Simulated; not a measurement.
# NaCaVO4 (Cmcm):Mo_V, thermodynamic levels from a 28-atom cell, part 2 of 2

Wanted: the transition levels of a substitutional impurity in NaCaVO4 (Cmcm), from a cell of 28 host atoms with 1 V taken out and 1 Mo put in.

Place-levels on PBEsol runs: charge-transition levels and formation energies with image-charge correction and potential alignment at the atomic sites; PAW set soft_1.

So far. Step 3 (Placing the levels, PBEsol, a 2×2×2 shifted mesh): Under PBEsol the gap is 3.67 eV, (+1/0) 3.32, (0/−1) 3.67 (with band filling) eV. Step 4 (Placing the levels, PBEsol, k-mesh 1x1x1 Gamma): Under PBEsol the gap is 3.67 eV, (+1/0) 3.30, (0/−1) 3.73 (outside the gap) (with band filling) eV; the stage before (PBEsol, at other k-points) gave a gap of 3.67 eV and levels within 0.06 eV of these.

**5. Levels against the band edges, PBEsol, k-mesh 1x1x1 quarter point**

The energy is taken again at one point at (¼, ¼, ¼), on the same structure.

Input file qm1.s1/input.yaml:

```yaml
crystal:
  checkpoint: "../qm1.relax_smeared.run"
  host: checkpoint
total_charge: -1
basis:
  ecutwfc: 420
  xc_grid: 2
hamiltonian:
  xc: pbesol
  pseudopotentials: { kind: paw, paw: { folder: soft_1 }, xc_functional: pbe }
kpoints:
  mp_grid: { grid: [1, 1, 1], shift: [0.25, 0.25, 0.25] }
scf:
  occupations: { method: fermi_dirac, width: 0.01 }
  max_iter: 100
output:
  forces: true
  eigenvalues: true
  charged_corrections:
    epsilon: [3.41, 3.4, 3.29]
    static_epsilon: [23.61, 8.76, 7.34]
    defect_position: [0.5, 0.352057, 0.25]
checkpoint:
  read: "../qm1.relax_smeared.run"
  write: "../qm1.s1.run"
  compress: false
  write_wavefunctions: false
  write_every: 100000
```

Elapsed: 2.3 s, on 4 threads of Arm Neoverse V1, shared host; peak memory 0.63 GiB; 7 s of CPU time.

Input file levels.s1.yaml:

```yaml
host:
  run: host.s1.run
  levels_from: { run: edges.s1.run }
states: [qm1.s1.run, q0_M1.s1.run, qp1.s1.run, qm1_M2.s1.run]
geometry_from:
  qm1.s1.run: qm1.relax_smeared.run
  q0_M1.s1.run: q0_M1.relax.run
  qp1.s1.run: qp1.relax.run
  qm1_M2.s1.run: qm1_M2.relax.run
  host.s1.run: host.relax.run
chemical_potentials:
  V:
    energy: -2885.293891
    dataset: "<sha256 of the dataset>"
  Mo:
    energy: -4897.504667
    dataset: "<sha256 of the dataset>"
```

Started as:

```bash
$ dft place-levels levels.s1.yaml -- --threads 4 --pin off --max-ram 15073MiB
```

Numbers of over 12 decimals in the logs are rounded to 6 here.

The log of the run:

```text
(+1/0) 3.332 eV above the valence edge, 0.333 eV under the conduction edge
[...]
formation energy of charge +1: -0.282 eV with the Fermi level at the valence edge
formation energy of charge 0: +3.051 eV with the Fermi level at the valence edge
formation energy of charge -1: +6.720 eV with the Fermi level at the valence edge
[...]
[... the lines on each state left out ...]
```

It took 0.25 s on 4 threads.

Under PBEsol the gap is 3.67 eV, (+1/0) 3.33, (0/−1) 3.67 (with band filling) eV; the stage before (PBEsol, at other k-points) gave a gap of 3.67 eV and levels within 0.06 eV of these.

**6. Levels against the band edges, PBEsol, k-mesh 1x1x1 zone corner**

The energy is taken again at a 1×1×1 shifted mesh, on the same structure.

qm1.s2/input.yaml, as its differences from qm1.s1/input.yaml of step 5:

```diff
@@ -11,3 +11,3 @@
 kpoints:
-  mp_grid: { grid: [1, 1, 1], shift: [0.25, 0.25, 0.25] }
+  mp_grid: { grid: [1, 1, 1], shift: [0.5, 0.5, 0.5] }
 scf:
@@ -24,3 +24,3 @@
   read: "../qm1.relax_smeared.run"
-  write: "../qm1.s1.run"
+  write: "../qm1.s2.run"
   compress: false
```

Wall time 2.8 s (4 threads); peak memory 0.63 GiB; 8.8 s of CPU time.

Input file levels.s2.yaml:

```yaml
host:
  run: host.s2.run
  levels_from: { run: edges.s2.run }
states: [qm1.s2.run, q0_M1.s2.run, qp1.s2.run, qm1_M2.s2.run]
geometry_from:
  qm1.s2.run: qm1.relax_smeared.run
  q0_M1.s2.run: q0_M1.relax.run
  qp1.s2.run: qp1.relax.run
  qm1_M2.s2.run: qm1_M2.relax.run
  host.s2.run: host.relax.run
chemical_potentials:
  V:
    energy: -2885.293891
    dataset: "<sha256 of the dataset>"
  Mo:
    energy: -4897.504667
    dataset: "<sha256 of the dataset>"
```

Started as:

```bash
$ dft place-levels levels.s2.yaml -- --threads 4 --pin off --max-ram 15073MiB
```

The log of the run:

```text
(+1/0) 3.286 eV above the valence edge, 0.379 eV under the conduction edge
[...]
formation energy of charge +1: -0.239 eV with the Fermi level at the valence edge
formation energy of charge 0: +3.048 eV with the Fermi level at the valence edge
formation energy of charge -1: +6.713 eV with the Fermi level at the valence edge
[...]
[... the lines on each state left out ...]
```

Run time: 0.24 s. Hardware: 4 threads.

Under PBEsol the gap is 3.67 eV, (+1/0) 3.29, (0/−1) 3.67 (with band filling) eV; the stage before (PBEsol, at other k-points) gave a gap of 3.67 eV and levels within 0.05 eV of these.

**7. Placing the levels, PBEsol, k-mesh 2x2x2 Gamma**

The energy is taken again at a 2×2×2 Γ-centred mesh, on the same structure.

qm1.s3/input.yaml, as its differences from qm1.s2/input.yaml of step 6:

```diff
@@ -11,3 +11,3 @@
 kpoints:
-  mp_grid: { grid: [1, 1, 1], shift: [0.5, 0.5, 0.5] }
+  mp_grid: { grid: [2, 2, 2] }
 scf:
@@ -24,3 +24,3 @@
   read: "../qm1.relax_smeared.run"
-  write: "../qm1.s2.run"
+  write: "../qm1.s3.run"
   compress: false
```

It took 14 s on 4 threads; peak memory 1.5 GiB; 50 s of CPU time.

Input file levels.s3.yaml:

```yaml
host:
  run: host.s3.run
  levels_from: { run: edges.s3.run }
states: [qm1.s3.run, q0_M1.s3.run, qp1.s3.run, qm1_M2.s3.run]
geometry_from:
  qm1.s3.run: qm1.relax_smeared.run
  q0_M1.s3.run: q0_M1.relax.run
  qp1.s3.run: qp1.relax.run
  qm1_M2.s3.run: qm1_M2.relax.run
  host.s3.run: host.relax.run
chemical_potentials:
  V:
    energy: -2885.293891
    dataset: "<sha256 of the dataset>"
  Mo:
    energy: -4897.504667
    dataset: "<sha256 of the dataset>"
```

Started as:

```bash
$ dft place-levels levels.s3.yaml -- --threads 4 --pin off --max-ram 15073MiB
```

The log of the run:

```text
(+1/0) 3.317 eV above the valence edge, 0.348 eV under the conduction edge
[...]
formation energy of charge +1: -0.282 eV with the Fermi level at the valence edge
formation energy of charge 0: +3.036 eV with the Fermi level at the valence edge
formation energy of charge -1: +6.701 eV with the Fermi level at the valence edge
[...]
[... the lines on each state left out ...]
```

It took 0.28 s on 4 threads.

Under PBEsol the gap is 3.67 eV, (+1/0) 3.32, (0/−1) 3.67 (with band filling) eV; the stage before (PBEsol, at other k-points) gave a gap of 3.67 eV and levels within 0.03 eV of these.

**8. Levels against the band edges, PBEsol, k-mesh 3x3x3 Gamma**

The energy is taken again at a 3×3×3 Γ-centred mesh, on the same structure.

qm1.s4/input.yaml, as its differences from qm1.s3/input.yaml of step 7:

```diff
@@ -11,3 +11,3 @@
 kpoints:
-  mp_grid: { grid: [2, 2, 2] }
+  mp_grid: { grid: [3, 3, 3] }
 scf:
@@ -24,3 +24,3 @@
   read: "../qm1.relax_smeared.run"
-  write: "../qm1.s3.run"
+  write: "../qm1.s4.run"
   compress: false
```

Wall time 43 s (4 threads); peak memory 1.6 GiB.

Input file levels.s4.yaml:

```yaml
host:
  run: host.s4.run
  levels_from: { run: edges.s4.run }
states: [qm1.s4.run, q0_M1.s4.run, qp1.s4.run, qm1_M2.s4.run]
geometry_from:
  qm1.s4.run: qm1.relax_smeared.run
  q0_M1.s4.run: q0_M1.relax.run
  qp1.s4.run: qp1.relax.run
  qm1_M2.s4.run: qm1_M2.relax.run
  host.s4.run: host.relax.run
chemical_potentials:
  V:
    energy: -2885.293891
    dataset: "<sha256 of the dataset>"
  Mo:
    energy: -4897.504667
    dataset: "<sha256 of the dataset>"
```

Started as:

```bash
$ dft place-levels levels.s4.yaml -- --threads 4 --pin off --max-ram 15073MiB
```

The log of the run:

```text
(+1/0) 3.320 eV above the valence edge, 0.346 eV under the conduction edge
[...]
formation energy of charge +1: -0.282 eV with the Fermi level at the valence edge
formation energy of charge 0: +3.038 eV with the Fermi level at the valence edge
formation energy of charge -1: +6.704 eV with the Fermi level at the valence edge
[...]
[... the lines on each state left out ...]
```

Run time: 0.26 s. Hardware: 4 threads.

Under PBEsol the gap is 3.67 eV, (+1/0) 3.32, (0/−1) 3.67 (with band filling) eV; the stage before (PBEsol, at other k-points) gave a gap of 3.67 eV and levels within 0.00 eV of these.

**9. Side by side**

Levels between neighbouring charges, in eV above each run's own valence top:

```
                            gap (eV)  (+1/0)  (0/−1)  CPU time a state at this stage (restarts are quicker than cold starts)
PBEsol, 2×2×2 shifted mesh      3.67    3.32    3.67                                                                    94 s
        k-mesh 1x1x1 Gamma      3.67    3.30    3.73                                                                    15 s
k-mesh 1x1x1 quarter point      3.67    3.33    3.67                                                                    14 s
  k-mesh 1x1x1 zone corner      3.67    3.29    3.67                                                                    17 s
        k-mesh 2x2x2 Gamma      3.67    3.32    3.67                                                                    78 s
        k-mesh 3x3x3 Gamma      3.67    3.32    3.67                                                                 4.6 min
```

Cost of the single points in the series (mean over the states), on Arm Neoverse V1, shared host:

```
                   setting  threads  wall time  peak memory (GiB)  SCF cycles  plane waves
        k-mesh 1x1x1 Gamma        4      4.4 s               0.67          13         7527
k-mesh 1x1x1 quarter point        4        4 s               0.89           4         7527
  k-mesh 1x1x1 zone corner        4        5 s               0.80          17         7527
        k-mesh 2x2x2 Gamma        4       21 s                1.7          12         7527
        k-mesh 3x3x3 Gamma        4       72 s                2.0          12         7527
```

**10. Outcome**

```yaml
gap_of_the_host: 3.67 eV (PBEsol)
level_plus_1_over_0: 3.32 eV above the valence top
level_0_minus_1: 3.67 eV above the valence top, at the conduction bottom (3.80 eV above the valence top without the band-filling term)
lowest_of_the_charges_placed_just_above_the_valence_top_0p02_ev: +1
lowest_of_the_charges_placed_just_below_the_conduction_bottom_0p02_ev: 0
lowest_formation_energy_at_mid_gap_of_the_charges_run_elemental_references: 1.55 eV
```

**Reading.** Of the charges placed (−1, 0 and +1), the lowest changes at 3.32 eV (+1/0) above the valence top, in a gap of 3.67 eV. (+1/0) lies nearer to a band edge than the share of the finite-size correction in it (0.54 eV), and that correction holds for a localised charge alone. Charges above +1 were not placed, so these runs say nothing of levels that involve them. States placed: +1 at 0 μB; 0 at 1 μB; −1 at 2 μB and 0 μB. Other spin states or structures, where not listed, weren't placed. The program finds carriers beyond a band edge of the host and adds a band-filling term at charge −1 (-0.13 eV); steps to such a charge show no bound level, and a defect level inside a band would be read the same way. Against the last setting (k-mesh 3x3x3 Gamma) the levels differ by up to 0.06 eV at k-mesh 1x1x1 Gamma, 0.01 eV at k-mesh 1x1x1 quarter point, 0.03 eV at k-mesh 1x1x1 zone corner, 0.00 eV at k-mesh 2x2x2 Gamma; coarse members of the series are not the defect's levels. Mo is taken at its element; compounds, which aren't counted here, bound the chemical potentials and would shift these formation energies. The program doubts the alignment of potentials for at least one state, a sign that the cell is small. Limits: the images are only 5.8 Å apart; PBEsol makes the gap too small and tends to spread out bound carriers; where a gas molecule sets a chemical potential or the host's formation energy, its binding is uncorrected.

[Logs are printed without paths, hosts, clocks, repeated set-up lines and the standing remarks that a program may print on its own settings, such as how far it seeks lower states.]

[Hosts, paths, dates, database ids (printed as entryN), source tags and the programs' standing remarks are cut or masked in the printed files.]

[Where a table of states has a column of steps, it counts the stored structures, which are thinned; the runs took as many ionic steps or more.]

[A defect's name tells the site on which it was built; relaxed atoms can leave that site.]

[For some hosts the program warned that the k-mesh of the response run may be too coarse for force constants and the static dielectric constant; such warnings are not shown here.]
